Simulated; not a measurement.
# The vacancy V_Ga in GaP (F-43m) at charge 0

Aim: the structure, spin and electronic states of V_Ga in GaP (F-43m) with charge 0. The model is a cell of 54 host atoms with 1 Ga taken out.

Main program and level: unnamed code; plane-wave PAW DFT, r2SCAN and HSE06; relaxation and single points of a defect supercell.

## 1. The structure

The cell holds 53 atoms: 26 Ga and 27 P. Cell: a = 11.565 Å, b = 11.565 Å, c = 11.565 Å, α = 60.0°, β = 60.0°, γ = 60.0°. It derives from GaP (space group F-43m). Nearest the centre at fractional (0.667, 0.333, 0.667): P28 at 2.36 Å, P24 at 2.36 Å, P40 at 2.36 Å, P22 at 2.36 Å, Ga41 at 3.85 Å, Ga37 at 3.85 Å, Ga43 at 3.85 Å, Ga5 at 3.85 Å.

Structure file:

```xyz
53
Lattice="0.0000 8.1774 8.1774 8.1774 0.0000 8.1774 8.1774 8.1774 0.0000" Properties=species:S:1:pos:R:3 pbc="T T T"
Ga    0.0000    0.0000    0.0000
P     4.0887    4.0887    4.0887
Ga    2.7258    2.7258    0.0000
P     6.8145    6.8145    4.0887
Ga    5.4517    5.4517    0.0000
P     9.5404    9.5404    4.0887
Ga    2.7258    0.0000    2.7258
P     6.8145    4.0887    6.8145
Ga    5.4516    2.7258    2.7258
P     9.5403    6.8145    6.8145
Ga    8.1774    5.4517    2.7258
P    12.2662    9.5404    6.8145
Ga    5.4517    0.0000    5.4517
P     9.5404    4.0887    9.5404
Ga    8.1774    2.7258    5.4517
P    12.2662    6.8145    9.5404
Ga   10.9033    5.4517    5.4517
P    14.9920    9.5404    9.5404
Ga    0.0000    2.7258    2.7258
P     4.0887    6.8145    6.8145
Ga    2.7258    5.4516    2.7258
P     6.8145    9.5403    6.8145
Ga    5.4517    8.1774    2.7258
P     9.5404   12.2662    6.8145
Ga    2.7258    2.7258    5.4516
P     6.8145    6.8145    9.5403
Ga    5.4516    5.4516    5.4516
P     9.5403    9.5403    9.5403
Ga    8.1774    8.1774    5.4516
P    12.2662   12.2662    9.5403
Ga    5.4517    2.7258    8.1774
P     9.5404    6.8145   12.2662
Ga    8.1774    5.4516    8.1774
P    12.2662    9.5403   12.2662
Ga   10.9033    8.1774    8.1774
P    14.9920   12.2662   12.2662
Ga    0.0000    5.4517    5.4517
P     4.0887    9.5404    9.5404
Ga    2.7258    8.1774    5.4517
P     6.8145   12.2662    9.5404
Ga    5.4517   10.9033    5.4517
P     9.5404   14.9920    9.5404
Ga    2.7258    5.4517    8.1774
P     6.8145    9.5404   12.2662
Ga    5.4516    8.1774    8.1774
P     9.5403   12.2662   12.2662
P    12.2662   14.9920   12.2662
Ga    5.4517    5.4517   10.9033
P     9.5404    9.5404   14.9920
Ga    8.1774    8.1774   10.9033
P    12.2662   12.2662   14.9920
Ga   10.9033   10.9033   10.9033
P    14.9920   14.9920   14.9920
```

Known beforehand: the electronic dielectric constant, 10.68, and the static one, 12.72, computed on the host (DFPT, PBEsol).

The cell's shortest repeat is 11.6 Å.

The total moment is held at 3 μB.

## 2. Relaxing the atoms, r2SCAN

Random displacements of about 0.05 Å break the site symmetry at the start, so that the relaxation can reach a distorted minimum if there is one. Forces are taken on a 2×2×2 shifted mesh. The moment is locked at 3 μB to get this spin state; other moments, where tried, are runs of their own.

q0_M3.relax/input.yaml

```yaml
crystal:
  lattice:
    - [0.0, 2.7258125, 2.7258125]
    - [2.7258125, 0.0, 2.7258125]
    - [2.7258125, 2.7258125, 0.0]
  atoms:
    - { symbol: Ga, position: [0.0, 0.0, 0.0] }
    - { symbol: P, position: [0.75, 0.75, 0.75] }
  supercell: [3, 3, 3]
  defects: [{ vacancy: 46 }]
basis:
  ecutwfc: 500
  xc_grid: 2
hamiltonian:
  xc: r2scan
  pseudopotentials: { kind: paw, paw: { folder: soft_1 } }
kpoints:
  mp_grid: { grid: [2, 2, 2], shift: [0.5, 0.5, 0.5] }
magnetization:
  spin_polarized: true
  initial_magnetization: 3
  spin_locking: { lock_magnetization: hard }
scf:
  occupations: { method: fixed }
  max_iter: 60
output:
  forces: true
  charged_corrections:
    epsilon: 10.68
    static_epsilon: 12.72
    defect_position: [0.666667, 0.333333, 0.666667]
relax:
  f_tol: 0.02
  max_steps: 60
  random_displacement: { amplitude: 0.05, seed: 2689 }
checkpoint:
  write: "../q0_M3.relax.run"
  compress: false
  write_wavefunctions: true
  write_every: 100000
```

On the command line:

```console
dft run input.yaml --threads 32 --pin off --max-ram 84787MiB --backend cuda --events-out ev --progress --plain --runs-dir out --max-vram 78GiB
```

Numbers of over 12 decimals in the logs are rounded to 6 here.

The log of the run:

```text
[... repeated set-up lines and file paths are left out, and long positions are rounded to six places ...]
Warning: This run holds its total moment fixed (magnetization.spin_locking.lock_magnetization: hard) and mixes its density by anderson or broyden (scf.mixing.algorithm, typed or taken by auto). [...]
Engine: dft, aarch64-unknown-linux-gnu
Pseudopotentials: kind: paw
Pseudopotential: Ga, paw, valence charge 13, recommended cutoff 500 eV (meta_gga), soft_1/Ga.paw
Pseudopotential: P, paw, valence charge 5, recommended cutoff 500 eV (meta_gga), soft_1/P.paw
Functional definition: r2SCAN
  parameter k0 = 0.174
  parameter k1 = 0.065
  parameter a1 = 4.9479
  exchange = r2scan_x(k0 = k0, k1 = k1, a1 = a1)
  correlation = r2scan_c
[...]
Crystal: 53 atoms, lattice volume = 1093.658 Å³
Basis set: ecut = 500 eV, 27725 PW (Γ), exchange–correlation on 180×180×180 points (8 copies of the dense FFT grid, shifted against one another)
Bands: 291, of which v1, the nominal top of the filled ones, is band 237 counted from 1 (236 counted from 0)
Symmetry: 1 space group operations
k-points: 4 of 8 (time reversal used)
Non-local potential: Ga, projectors of the file, l = 0: 2, l = 1: 2, l = 2: 3, l = 3: 1
Non-local potential: P, projectors of the file, l = 0: 2, l = 1: 2, l = 2: 1
PAW form: soft (Blöchl's): semilocal exchange-correlation on the pseudo side does not see the compensation charge
PAW frozen core: Ga, regenerated for the run's functional (the file was generated under x = pbe(κ = 0.804, μ = 0.219515), c = pbe(β = 0.066725))
PAW frozen core: P, regenerated for the run's functional (the file was generated under x = pbe(κ = 0.804, μ = 0.219515), c = pbe(β = 0.066725))
PAW one-centre angular grid: Ga, 590 points (default); XC on 160 Gauss nodes
PAW one-centre angular grid: P, 302 points (default); XC on 160 Gauss nodes
Initial density: superposition of atomic densities (chi_scale 0.1, normalization cell)
Starting moments: Σ|m| = 3 μB on 53 of 53 sites
Initial wavefunctions: pseudopotential atomic-orbital guess
[...]
Functional: x = r2scan, c = r2scan; τ floored in thin density (d = 2e-4 eV/Å³)
SCF iter   1: F=—  HF=-119067.130796 eV  |Δ(HF+E_count)|=         —  Δρ=2.50e-2 (↑2.34e-2 ↓2.50e-2)  dr2=2.07e1  dr2_τ=1.26e-1  dr2_m=2.80e-1  M=3.000 μB ∫|m|=3.023 μB  Hψ=8069
preconditioner: auto → Resta (q_TF=auto, 2.373 Å⁻¹)  ε∞=4.0  [insulator: Δε(μ)=0.162 eV  Ē_g=14.096 eV  n_scr=258 (ndim 8)  ℏωp=24.4 eV  f_vac=0.000  ε∞_Penn≈4.0]
spin=Collinear: Resta preconditioning applied to the charge; magnetization (m = ρ↑ − ρ↓) channel mixes plain (no charge-response kernel on spin).
SCF iter   2: F=—  HF=-119066.791494 eV  |Δ(HF+E_count)|=   3.39e-1  Δρ=1.85e-2 (↑1.85e-2 ↓1.82e-2)  dr2=1.10e1  dr2_τ=1.54e-2  dr2_m=2.73e-2  M=3.000 μB ∫|m|=3.354 μB  Hψ=2748  κ⁻¹=1.0e0(r=1)
[...]
SCF iter  12: F=-119067.354322 eV  HF=-119067.354318 eV  |Δ(HF+E_count)|=   6.17e-6  Δρ=1.02e-5 (↑9.46e-6 ↓1.02e-5)  dr2=3.07e-6  dr2_τ=2.42e-8  dr2_m=7.87e-8  M=3.000 μB ∫|m|=3.227 μB  Hψ=6832
SCF 1 converged in 12 iterations: F = -119067.354322 eV  dr2 = 3.07e-6
  greatest PAW one-centre occupation: 0.993 electrons in one spin orbital (limit 2), on the Ga atom at site 10 (counted from 0), in its partial waves of l = 2
relax step   1: F+E_penalty+E_count = -119067.35432177 eV  Δ(F+E_penalty+E_count) = +0.000e0 eV  max|allowed force component| = 9.425e-1 eV/Å  Δτ_max = 0.0000 Å  (12 SCF iters, dr2 threshold 1.00e-5 eV, accepted)
[... the SCF cycles and remarks between the steps are left out from here to the last step ...]
relax step   2: F+E_penalty+E_count = -119068.05448916 eV  Δ(F+E_penalty+E_count) = -7.002e-1 eV  max|allowed force component| = 2.897e-1 eV/Å  Δτ_max = 0.0565 Å  (7 SCF iters, dr2 threshold 5.55e-5 eV, accepted)
relax step   3: F+E_penalty+E_count = -119068.13342950 eV  Δ(F+E_penalty+E_count) = -7.894e-2 eV  max|allowed force component| = 6.026e-2 eV/Å  Δτ_max = 0.0296 Å  (8 SCF iters, dr2 threshold 5.25e-6 eV, accepted)
[...]
SCF iter   1: F=—  HF=-119068.127066 eV  |Δ(HF+E_count)|=         —  Δρ=4.75e-4 (↑3.49e-4 ↓4.75e-4)  dr2=2.48e-3  dr2_τ=1.01e-3  dr2_m=6.52e-5  M=3.000 μB ∫|m|=3.239 μB  Hψ=4400
[...]
SCF iter   9: F=-119068.136775 eV  HF=-119068.136775 eV  |Δ(HF+E_count)|=   6.97e-8  Δρ=9.68e-7 (↑9.24e-7 ↓9.68e-7)  dr2=3.61e-8  dr2_τ=1.32e-10  dr2_m=1.96e-10  M=3.000 μB ∫|m|=3.239 μB  Hψ=5217
SCF 4 converged in 9 iterations: F = -119068.136775 eV  dr2 = 3.61e-8
relax step   4: F+E_penalty+E_count = -119068.13677482 eV  Δ(F+E_penalty+E_count) = -3.345e-3 eV  max|allowed force component| = 1.583e-2 eV/Å  Δτ_max = 0.0109 Å  (9 SCF iters, accepted)
[...]
NSCF: frozen V_eff on 4 k-points
the band table was solved once a step of the walk had ended and its energy, with any forces and stress, was formed, with the checks that follow a solve (11824 applications of the Hamiltonian). They found nothing against the state; [...]
[...]
iter 1 solved again at ethr=7.69e-12 eV; its pass at ethr=3.10e-3 eV (dr2=3.64e-8 eV) is discarded
SCF iter   1: F=—  HF=-119068.136775 eV  |Δ(HF+E_count)|=         —  Δρ=9.69e-7 (↑9.25e-7 ↓9.69e-7)  dr2=3.61e-8  dr2_τ=1.33e-10  dr2_m=2.03e-10  M=3.000 μB ∫|m|=3.239 μB  Hψ=8567
[...]
SCF iter   2: F=-119068.136775 eV  HF=-119068.136775 eV  |Δ(HF+E_count)|=   2.60e-8  Δρ=7.21e-7 (↑7.11e-7 ↓7.21e-7)  dr2=2.10e-8  dr2_τ=6.99e-11  dr2_m=1.55e-11  M=3.000 μB ∫|m|=3.239 μB  Hψ=4903
SCF 5 converged in 2 iterations: F = -119068.136775 eV  dr2 = 2.10e-8
[...]
NSCF: frozen V_eff on 4 k-points
the band table was solved once a step of the walk had ended and its energy, with any forces and stress, was formed, with the checks that follow a solve (8426 applications of the Hamiltonian). They found nothing against the state; [...]
SCF converged after 2 iterations
Stability not checked: this state was not tested for a lower state beside it, because the mixer in use, unlike msr1, does not test its closes by its own steps (another_mixer; see scf.mixing.algorithm and scf.lower_state_search)
Magnetization: 3.0000 μB (238.0000 up, 235.0000 down)
Absolute magnetization: 3.2440 μB (∫|ρ↑−ρ↓|, with the PAW one-centre terms)
Spin contamination: 0.0246 ħ² per cell (⟨S²⟩ above its minimum at these occupations)
Per-site moments (μB) at R_I (Å): [(0.000186039, 0.973745), (0.058017, 0.973119), (9.82571767369531e-5, 0.973277), [... 6 left out ...]
Free energy (F): -119068.136775 eV
Harris-Foulkes:  -119068.136775 eV  (|F-HF|=2.83e-8)
Internal energy: -119068.136775 eV  (E = F + TS)
E sigma→0 (E₀):  -119068.136775 eV
Fermi energy:    6.508729 (↑ 6.557404, ↓ 6.360525) eV
--- Per-component energies (eV) ---
  E_band       = -1871.174703
  E_kinetic    = 4741.192912
  E_local      = -44935.931877  (includes V_loc(G=0)·N_el)
  E_nonlocal   = -1503.041687
  E_hartree    = 27065.844232
  E_xc         = -3331.369914
  E_vxc        = -3259.224902  (∫ρ·V_xc dr)
  E_paw        = -67465.495941  (= ΣΔE_a)
  E_vpaw       = -11202.108081  (= ΣTr[D̂ρ^β])
  E_aug_tail   = 0.000789  (compensation charges beyond the density's cutoff)
  E_vtau       = 156.249409  (kinetic-family band-sum trace: ∫τ·v_τ [+ j·A + Jᵃ·Aᵃ] dr)
  E_ewald      = -33619.902851
  E_core_change = -19.432439  (= ΣΔE_core)
  E_smearing   = -0.000000  (= −TS)
  E_closure    = 0.000000  (closes the sum)
  Σ components = -119068.136775   (vs F -119068.136775, Δ=0.00e0)
--- Forces (eV/Å), atoms counted from 1 ---
  atom   1  Ga     0.00083549    -0.00203889     0.00242302
  atom   2  P     -0.00661845    -0.01294318    -0.00165278
  [... 2 atoms left out ...]
  atom   5  Ga    -0.00011074     0.01188963     0.00321059
  [... 1 atom left out ...]
  [... 47 more lines of this table ...]
  max |Σ_I F_I| component: 1.70e-4 eV/Å
--- Band table (eV; the first three rows and the last of 8) ---
  k-point 0 ↑: bands = ["-8.4774", "-8.4771", "-8.4768", "-8.4738", "-8.4729", "-8.4715", "-8.4669", "-8.4663", "-8.4624", "-8.4594", [... rest cut ...]
  k-point 1 ↑: bands = ["-8.4857", "-8.4795", "-8.4793", "-8.4746", "-8.4742", "-8.4677", "-8.4641", "-8.4636", "-8.4604", "-8.4582", [... rest cut ...]
--- Relaxed structure (4 steps of the walk, 4 accepted, 0 SCFs on fresh bases) ---
  F+E_penalty+E_count = -119068.13677482 eV   max|allowed force component| = 1.583e-2 eV/Å
  atoms:
    - { symbol: Ga, position: [0.000138, -0.000225, 0.000193] }
    - { symbol: P, position: [0.250272, 0.249866, 0.250456] }
    [... 2 atoms left out ...]
    - { symbol: Ga, position: [-0.001730, 0.001269, 0.667087] }
    [... 1 atom left out ...]
  [... 47 more lines of this table ...]
```

Elapsed: 14 s, on 1 × NVIDIA GB200 with 32 threads of Arm Neoverse V2, shared host; peak memory 5 GiB; 68 s of CPU time.

The steps of the relaxation:

```csv
step,energy less that of the first step (eV),largest force component (eV/Å)
1,0.0000,0.9425
2,-0.7002,0.2897
3,-0.7791,0.0603
4,-0.7825,0.0158
```

The atoms that moved most (Å, from the sites as typed, ahead of the random displacement, the mean shift of all atoms taken out):

```
atom      dx      dy      dz  length
Ga29   0.001   0.018   0.019   0.026
Ga41   0.018   0.002   0.018   0.025
Ga11   0.010  -0.015  -0.015   0.023
Ga45   0.016   0.015   0.001   0.022
Ga43  -0.014  -0.015   0.008   0.022
 Ga5   0.012  -0.015  -0.005   0.020
Ga50  -0.004   0.013  -0.015   0.020
Ga52  -0.012   0.009  -0.012   0.019
```

The largest force component ends at 0.0158 eV/Å, within the tolerance of 0.02 eV/Å. The energy fell by 0.78 eV, counted from the randomly displaced start.

The atoms nearest to the centre after the run:

```
atom  distance (Å)
 P22         2.337
 P28         2.365
 P24         2.368
 P40         2.369
Ga29         3.825
Ga41         3.828
Ga45         3.828
Ga50         3.834
Ga35         3.834
 Ga9         3.837
 Ga5         3.838
Ga11         3.838
Ga25         3.838
Ga43         3.839
Ga37         3.840
Ga52         3.840
```

## 3. Single point on the relaxed structure

This run also reports how far each state near the gap is spread, and the spin density at the nuclei.

q0_M3.semi/input.yaml

```yaml
crystal:
  checkpoint: "../q0_M3.relax.run"
  host: checkpoint
basis:
  ecutwfc: 500
  xc_grid: 2
hamiltonian:
  xc: r2scan
  pseudopotentials: { kind: paw, paw: { folder: soft_1 } }
kpoints:
  mp_grid: { grid: [2, 2, 2], shift: [0.5, 0.5, 0.5] }
magnetization:
  spin_polarized: true
  initial_magnetization: 3
  spin_locking: { lock_magnetization: hard }
scf:
  occupations: { method: fermi_dirac, width: 0.01 }
  max_iter: 60
output:
  forces: true
  charged_corrections:
    epsilon: 10.68
    static_epsilon: 12.72
    defect_position: [0.666667, 0.333333, 0.666667]
  eigenvalues: true
  eigenstates: { localisation: true }
  efg: {}
checkpoint:
  read: "../q0_M3.relax.run"
  write: "../q0_M3.semi.run"
  compress: false
  write_wavefunctions: false
  write_every: 100000
```

The log of the run:

```text
[...]
crystal.checkpoint: the structure is that of <dir>, a `relax` run, at its step 4: its result, under r2scan at a charge of 0 e; 53 atoms read, 0 with a starting moment; crystal.structure_sha256 for this input is
[...]
device memory: the entry about to start is reckoned to put 24.6 GiB on a device that reports 182.5 GiB free (of which the cap on the GPU budget leaves the run 78.0 GiB)
GPU FFT provider: cuFFT
GPU libraries: cuBLAS 13.8.1, cuFFT 12.4.0, cuSOLVER 12.3.2
GPU matrix products: emulated (plane waves: as basis.precision tells), large ones in fixed point in workspaces of 1.00 GiB
Crystal: 53 atoms, lattice volume = 1093.658 Å³
Basis set: ecut = 500 eV, 27725 PW (Γ), exchange–correlation on 180×180×180 points (8 copies of the dense FFT grid, shifted against one another)
Bands: 291, of which v1, the nominal top of the filled ones, is band 237 counted from 1 (236 counted from 0)
Symmetry: 1 space group operations
[...]
k-points: 4 of 8 (time reversal used)
[...]
Stability of the state it starts from, as read at its close in the collinear treatment: not read, because the mixer in use, unlike msr1, does not test its closes by its own steps (another_mixer); its run was given moments
Starting moments: Σ|m| = 3 μB on 53 of 53 sites; this step starts from the density that it was given
[...]
GPU buffer pool allocated for 729000 grid points (all kernels)
GPU transforms: local potential and band sums: pruned to the plane-wave sphere, on 90×90×90
[...]
SCF iter   5: F=-119068.136851 eV  HF=-119068.136851 eV  |Δ(HF+E_count)|=   3.54e-8  Δρ=8.14e-7 (↑8.04e-7 ↓8.14e-7)  dr2=5.56e-8  dr2_τ=6.90e-11  dr2_m=1.06e-9  M=3.000 μB ∫|m|=3.237 μB  Hψ=6446
SCF 1 converged in 5 iterations: F = -119068.136851 eV  dr2 = 5.56e-8
[...]
this state was not tested for a lower state beside it, because the mixer in use, unlike msr1, does not test its closes by its own steps (another_mixer; see scf.mixing.algorithm and scf.lower_state_search)
SCF converged after 5 iterations
Magnetization: 3.0000 μB (238.0000 up, 235.0000 down)
Absolute magnetization: 3.2423 μB (∫|ρ↑−ρ↓|, with the PAW one-centre terms)
[...]
Per-site moments (μB) at R_I (Å): [(0.000199422, 0.973745), (0.057976, 0.973119), (0.000110507, 0.973277), [... 6 left out ...]
Free energy (F): -119068.136851 eV
[...]
Internal energy: -119068.136393 eV  (E = F + TS)
E sigma→0 (E₀):  -119068.136622 eV
Entropy (-TS):   -0.000459 eV (-0.009 meV/atom)
Fermi energy:    6.509098 (↑ 7.640019, ↓ 6.408872) eV
[...]
--- Forces (eV/Å), atoms counted from 1 ---
  atom   1  Ga     0.00054079    -0.00240216     0.00214656
  atom   2  P     -0.00654214    -0.01367397    -0.00166856
  [... 4 atoms left out ...]
  [... 47 more lines of this table ...]
  max |Σ_I F_I| component: 1.14e-4 eV/Å
--- PAW observables at the nuclei: V_zz in 10²¹ V/m², potentials from the cell's mean, atoms counted from 1 ---
  [...]
--- Band table (eV; the first three rows and the last of 8) ---
[...]
```

Wall time 7 s (1 × NVIDIA GB200 with 32 threads); peak memory 3.1 GiB; 1.7 min of CPU time.

In the SCF lines HF is the Harris–Foulkes energy and dr2 the Hartree energy of the density residual, in eV; the loop may stop once dr2 is under the threshold and the program's other checks hold. Hψ counts applications of the Hamiltonian.

States next to the filling edge at the first k-point, on the run's own zero (eigenstates.tsv). The participation number counts the atoms that a state is spread over, of 53; bands count from 0.

```csv
spin,band,energy (eV),occupation,participation,largest share on,share
down,229,5.702,1.00,39.7,P6,0.04
down,230,5.713,1.00,42.8,P47,0.04
down,231,5.892,1.00,38.1,P22,0.05
down,232,5.893,1.00,38.1,P22,0.05
down,233,6.360,0.99,36.7,P47,0.05
down,234,6.360,0.99,36.7,P47,0.05
down,235,6.879,0.00,4.6,P22,0.44
down,236,7.310,0.00,5.8,P24,0.35
down,237,7.313,0.00,5.7,P40,0.35
down,238,8.769,0.00,47.8,Ga33,0.03
down,239,8.851,0.00,51.4,Ga15,0.03
up,232,5.794,1.00,34.6,P46,0.07
up,233,5.982,1.00,8.3,P22,0.31
up,234,6.073,1.00,20.5,P40,0.16
up,235,6.074,1.00,20.5,P28,0.14
up,236,6.557,1.00,30.1,P40,0.10
up,237,6.558,1.00,30.1,P24,0.10
up,238,8.738,0.00,49.2,Ga3,0.03
up,239,8.826,0.00,51.7,Ga15,0.02
up,240,8.826,0.00,51.7,Ga1,0.03
up,241,8.864,0.00,49.7,Ga41,0.03
up,242,9.116,0.00,42.4,P10,0.03
```

Under r2SCAN at the first k-point of a 2×2×2 shifted mesh, the highest filled state is spin up, spread over 30 of 53 atoms, and the lowest empty one, 0.32 eV above it, is spin down, spread over 5 of 53 atoms.

The largest moments in the atoms' spheres: P40 0.30, P28 0.30, P24 0.30, P22 0.29, P4 0.06, P34 0.06 μB.

(Part 1 of 2 ends here.)

[Logs are printed without paths, hosts, clocks, repeated set-up lines and the standing remarks that a program may print on its own settings, such as how far it seeks lower states.]

[Hosts, paths, dates, database ids (printed as entryN), source tags and the programs' standing remarks are cut or masked in the printed files.]

[A defect's name tells the site on which it was built; relaxed atoms can leave that site.]

[For some hosts the program warned that the k-mesh of the response run may be too coarse for force constants and the static dielectric constant; such warnings are not shown here.]
